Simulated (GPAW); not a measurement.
# BeSe: optical spectrum from first principles

Aim: the dielectric function of BeSe, and the optical constants that follow from it. The cell comes from an older database entry, whose edges can differ from later determinations, mostly by under a per cent.

Program: GPAW 26.7.0. Level of theory: DFT, LDA, plane-wave PAW (GPAW data sets), scalar-relativistic, RPA, optical limit. Results are calculated unless marked as measured.

Report form: the programs' logs are mostly left out.

The database entry behind the starting cell differs from later determinations by our own check (about 1.3 % short), so it need not match the best structure at ambient conditions.

**1. The starting structure**

It takes space group F-43m (No. 216, cubic). Conventional cell: a = 5.070 Å, b = 5.070 Å, c = 5.070 Å, α = 90.00°, β = 90.00°, γ = 90.00°. Nearest to Se lie 4 Be at 2.20 Å. Be has 4 Se at 2.20 Å nearest. Farther neighbours and most contacts between anions are not listed.

As a file:

```
Se Be
1.0
     0.00000    2.53500    2.53500
     2.53500    0.00000    2.53500
     2.53500    2.53500    0.00000
Se Be
1 1
Cartesian
  3.8025 3.8025 3.8025
  0.0000 0.0000 0.0000
```

**2. Ground state**

The self-consistent density comes first; it also tells whether there is a gap, which decides the occupations and the need for a Drude term.

This step: DFT, LDA, plane-wave PAW (GPAW data sets), scalar-relativistic, ground state (GPAW 26.7.0).

Input file gs.py:

```python
from ase import Atoms
from ase.dft.bandgap import bandgap
from gpaw import GPAW, PW, FermiDirac

atoms = Atoms(['Se', 'Be'],
              cell=[[0.000000000000, 2.535000000000, 2.535000000000],
                    [2.535000000000, 0.000000000000, 2.535000000000],
                    [2.535000000000, 2.535000000000, 0.000000000000]],
              scaled_positions=[[0.750000000000, 0.750000000000, 0.750000000000],
                                [0.000000000000, 0.000000000000, 0.000000000000]],
              pbc=[True, True, True])
atoms.calc = GPAW(mode=PW(400), xc='LDA', kpts={'size': (8, 8, 8), 'gamma': True},
                  occupations=FermiDirac(0.05), maxiter=150, txt='gs.txt')
print('energy (eV)', atoms.get_potential_energy())
print('Fermi level (eV)', atoms.calc.get_fermi_level())
print('valence electrons', atoms.calc.get_number_of_electrons())
print('gap (eV)', bandgap(atoms.calc, output=None)[0])
print('direct gap (eV)', bandgap(atoms.calc, direct=True, output=None)[0])
atoms.calc.write('gs.gpw')
```

Run with:

```
OMP_NUM_THREADS=1 python gs.py
```

Wall time 5.1 s (1 thread of Arm Neoverse V1, shared host); peak memory 0.12 GiB.

Read-outs, printed or worked out from the files:

```
energy                 : -9.981 eV
Fermi energy           : 6.466 eV
gap on the k-mesh      : 2.384 eV
direct gap on the mesh : 4.496 eV
electrons              : 8
```

There is a gap, 2.38 eV on this mesh (points off the mesh can give less), so no carriers' term is needed.

**3. Bands for the response**

The response needs many more empty bands than the density does.

This step: DFT, LDA, plane-wave PAW (GPAW data sets), scalar-relativistic, bands at fixed density (GPAW 26.7.0).

Input file nscf.py:

```python
from ase.dft.bandgap import bandgap
from gpaw import GPAW, FermiDirac

calc = GPAW('gs.gpw').fixed_density(kpts={'size': (16, 16, 16), 'gamma': True}, nbands=28, convergence={'bands': 22},
                                    occupations=FermiDirac(0.001), txt='nscf.txt')
print('gap (eV)', bandgap(calc, output=None)[0])
print('direct gap (eV)', bandgap(calc, direct=True, output=None)[0])
print('top band over the Fermi level (eV)', min(calc.get_eigenvalues(kpt=k)[21] for k in range(len(calc.get_ibz_k_points()))) - calc.get_fermi_level())
calc.write('full.gpw', mode='all')
```

Run with:

```
OMP_NUM_THREADS=1 python nscf.py
```

Run time: 48 s. Hardware: 1 thread; peak memory 0.18 GiB.

**4. Dielectric function, RPA**

Transitions between filled and empty bands, summed over the zone, give the optical response, so mesh, band count and broadening shape it.

The induced potential is part of this response.

This step: DFT, LDA, plane-wave PAW (GPAW data sets), scalar-relativistic, RPA, optical limit (GPAW 26.7.0).

Input file df.py:

```python
from gpaw.response.df import DielectricFunction

df = DielectricFunction('full.gpw', frequencies={'type': 'nonlinear', 'domega0': 0.03, 'omega2': 8},
                        ecut=50,
                        eta=0.1,
                        nbands=22,
                        txt='df.txt')
for direction in ['x']:
    df.get_dielectric_function(xc='RPA', direction=direction, filename=f'df_{direction}.csv')
```

Run with:

```
OMP_NUM_THREADS=1 python df.py
```

The job ended after 6.9 s (1 thread; peak memory 0.19 GiB).

This step gave:

| Item | Value |
| --- | --- |
| electronic dielectric constant ε∞, mean over x, y and z (by symmetry where fewer were run) | 5.794 |
| main peak of Im epsilon, first axis | 6.256 eV |

Some rows of df_x.csv (energy; Re and Im without local fields; Re and Im with them):

```text
0.000000, 6.577757, 0.000000, 5.794002, -0.000000
0.555532, 6.617731, 0.014526, 5.826647, 0.011860
1.143969, 6.751930, 0.031588, 5.936147, 0.025758
1.768324, 7.016027, 0.054196, 6.151247, 0.044088
2.431988, 7.481342, 0.088812, 6.529063, 0.071975
3.138794, 8.309172, 0.153166, 7.198064, 0.123452
3.893091, 9.974101, 0.322502, 8.535616, 0.258659
4.699832, 14.544838, 2.470939, 12.099872, 2.076124
5.564682, 15.214558, 14.859546, 12.955312, 11.030801
6.494155, -0.346220, 18.412349, 1.737971, 15.416001
7.495775, -3.016533, 11.868087, -0.535168, 9.737461
8.578281, -5.444046, 5.356073, -3.896561, 5.799814
9.751884, -3.239439, 3.483036, -2.307424, 3.740514
11.028587, -1.913546, 2.126385, -1.358960, 2.190797
12.422601, -1.399688, 1.225502, -1.127354, 1.339235
13.950874, -1.008004, 1.002452, -0.706697, 1.142976
15.633783, -0.477532, 0.708473, -0.297743, 0.748126
17.496047, -0.266248, 0.461384, -0.121542, 0.524080
19.567954, -0.094297, 0.314913, 0.025820, 0.413603
```

Values under the direct gap are tails of Lorentzian lines. The Im ε, E ∥ x by photon energy; read off at these points:

photon energy (eV), Im ε, E ∥ x and a bar:
```
      0.0        0.0 
      1.0        0.0 
      2.0        0.1 
      3.0        0.1 
      4.0        0.3 #
      5.0        4.2 #######
      6.0       14.9 #########################
      6.3       17.6 ##############################
      7.0        9.0 ###############
      8.0        6.4 ###########
      9.0        3.7 ######
     10.0        3.3 ######
     11.0        2.2 ####
     12.0        1.5 ##
     13.0        1.5 ##
     14.0        1.1 ##
     15.0        0.8 #
     16.0        0.7 #
     17.0        0.5 #
     18.0        0.5 #
     19.0        0.4 #
```

Re ε, E ∥ x against photon energy:

| photon energy (eV) | Re ε, E ∥ x |
| --- | --- |
| 0 | 5.79 |
| 1 | 5.90 |
| 2 | 6.26 |
| 3 | 7.04 |
| 4 | 8.83 |
| 5 | 13.1 |
| 6 | 9.88 |
| 7 | -1.08 |
| 8 | -3.81 |
| 9 | -2.57 |
| 10 | -3.11 |
| 11 | -1.36 |
| 12 | -1.31 |
| 13 | -0.915 |
| 14 | -0.745 |
| 15 | -0.628 |
| 16 | -0.378 |
| 17 | -0.101 |
| 18 | -0.0270 |
| 19 | 0.0851 |

Refractive index n and extinction k against photon energy:

| photon energy (eV) | n | k |
| --- | --- | --- |
| 0.0 | 2.41 | 0 |
| 0.5 | 2.41 | 0.00221 |
| 1.0 | 2.43 | 0.00456 |
| 1.5 | 2.46 | 0.00723 |
| 2.0 | 2.50 | 0.0105 |
| 2.5 | 2.57 | 0.0147 |
| 3.0 | 2.65 | 0.0208 |
| 3.5 | 2.78 | 0.0305 |
| 4.0 | 2.97 | 0.0501 |
| 4.5 | 3.33 | 0.146 |
| 5.0 | 3.66 | 0.578 |
| 5.5 | 3.92 | 1.29 |
| 6.0 | 3.72 | 2.00 |
| 6.5 | 2.93 | 2.63 |
| 7.0 | 2.00 | 2.25 |
| 7.5 | 2.14 | 2.27 |
| 8.0 | 1.35 | 2.37 |
| 8.5 | 1.37 | 2.34 |
| 9.0 | 0.990 | 1.88 |
| 9.5 | 1.10 | 1.76 |
| 10.0 | 0.841 | 1.96 |
| 10.5 | 0.581 | 1.45 |
| 11.0 | 0.786 | 1.41 |
| 11.5 | 0.772 | 1.41 |
| 12.0 | 0.568 | 1.28 |
| 12.5 | 0.556 | 1.17 |
| 13.0 | 0.633 | 1.15 |
| 13.5 | 0.499 | 1.09 |
| 14.0 | 0.543 | 1.02 |
| 14.5 | 0.470 | 0.937 |
| 15.0 | 0.428 | 0.900 |
| 15.5 | 0.472 | 0.729 |
| 16.0 | 0.455 | 0.765 |
| 16.5 | 0.432 | 0.686 |
| 17.0 | 0.470 | 0.567 |
| 17.5 | 0.456 | 0.574 |
| 18.0 | 0.477 | 0.505 |
| 18.5 | 0.472 | 0.453 |
| 19.0 | 0.503 | 0.410 |
| 19.5 | 0.491 | 0.462 |

Values under the direct gap are tails of Lorentzian lines. The Im ε, E ∥ x by photon energy; read off at these points:

| photon energy (eV) | without local fields | with local fields |
| --- | --- | --- |
| 0.0 | 0 | 0 |
| 1.0 | 0.0271 | 0.0221 |
| 2.0 | 0.0646 | 0.0525 |
| 3.0 | 0.137 | 0.110 |
| 4.0 | 0.371 | 0.298 |
| 5.0 | 5.35 | 4.23 |
| 6.0 | 19.9 | 14.9 |
| 6.2 | 22.5 | 17.4 |
| 6.3 | 21.2 | 17.6 |
| 7.0 | 11.2 | 9.02 |
| 8.0 | 6.70 | 6.39 |
| 9.0 | 3.80 | 3.73 |
| 10.0 | 2.73 | 3.29 |
| 11.0 | 2.15 | 2.21 |
| 12.0 | 1.36 | 1.45 |
| 13.0 | 1.33 | 1.45 |
| 14.0 | 0.949 | 1.11 |
| 15.0 | 0.637 | 0.771 |
| 16.0 | 0.611 | 0.696 |
| 17.0 | 0.529 | 0.534 |
| 18.0 | 0.440 | 0.482 |
| 19.0 | 0.383 | 0.412 |

The reflectivity at normal incidence, E ∥ x has structure finer than the step of the table below, so its rows give means over 1 eV, whole bins alone (the curve runs from 0 to 19.9 eV). Peaks (eV: height): 6.7: 53.2, 7.9: 54.0, 8.7: 54.9, 10.1: 56.7, 11.9: 48.8, 13.4: 42.4, 15.1: 40.7.

Table of reflectivity at normal incidence, E ∥ x by photon energy; means over each step:

| photon energy (eV) | reflectivity at normal incidence, E ∥ x (%) |
| --- | --- |
| 1 | 17.4 |
| 2 | 18.4 |
| 3 | 20.6 |
| 4 | 25.0 |
| 5 | 33.9 |
| 6 | 43.7 |
| 7 | 45.6 |
| 8 | 47.6 |
| 9 | 47.9 |
| 10 | 50.2 |
| 11 | 39.7 |
| 12 | 43.2 |
| 13 | 38.2 |
| 14 | 38.0 |
| 15 | 36.9 |
| 16 | 31.4 |
| 17 | 27.0 |
| 18 | 22.9 |
| 19 | 17.5 |

Optical constants at common wavelengths, from n + ik = √ε:

| wavelength (nm) | n | k | R (%) | 1/α |
| --- | --- | --- | --- | --- |
| 1064 | 2.44 | 0.005 | 17.5 | 16 µm |
| 800 | 2.46 | 0.008 | 17.8 | 8.5 µm |
| 532 | 2.54 | 0.013 | 18.9 | 3.2 µm |
| 450 | 2.61 | 0.018 | 19.8 | 2.0 µm |
| 405 | 2.67 | 0.022 | 20.7 | 1.5 µm |
| 365 | 2.75 | 0.028 | 21.8 | 1.0 µm |
| 193 | 2.96 | 2.583 | 47.0 | 5.9 nm |

Below the direct gap, k and the depth come from the tails of the Lorentzian lines, not from transitions.

Rows near the edge hang on the gap, which this functional as a rule makes too small, and phonon-assisted absorption is left out.

**5. What came out**

| Quantity | Value |
| --- | --- |
| electronic dielectric constant ε∞, mean over x, y and z (by symmetry where fewer were run) (RPA) | 5.79 |
| main peak of Im epsilon, first axis | 6.26 eV |

**Reading.** At this level (LDA, RPA) BeSe has ε∞ = 5.79 and n = 2.42 at 1550 nm, and Im ε peaks at 6.3 eV. On the mesh the gap is 2.38 eV and the least direct gap 4.50 eV, so on this mesh the band edges lie at different points. Local fields change the static value along x from 6.58 to 5.79 (-12 %). Distinct maxima of Im ε, read by a parabola through the highest points, lie at 6.26 eV (18), 6.60 eV (16), 7.55 eV (9.9) and 8.40 eV (6.9). Excitons and phonon-assisted transitions are missing; LDA gaps are as a rule too small, which pulls the onset down and ε∞ up. The sum runs over mesh points, so small or evenly spaced maxima can still be ripples of the mesh.

[Machine, clock and banner lines and Python warnings are left out of the logs.]

[Logs are printed without paths, hosts, clocks, repeated set-up lines and the standing remarks that a program may print on its own settings, such as how far it seeks lower states.]

[Hosts, paths, dates, database ids (printed as entryN), source tags and the programs' standing remarks are cut or masked in the printed files.]
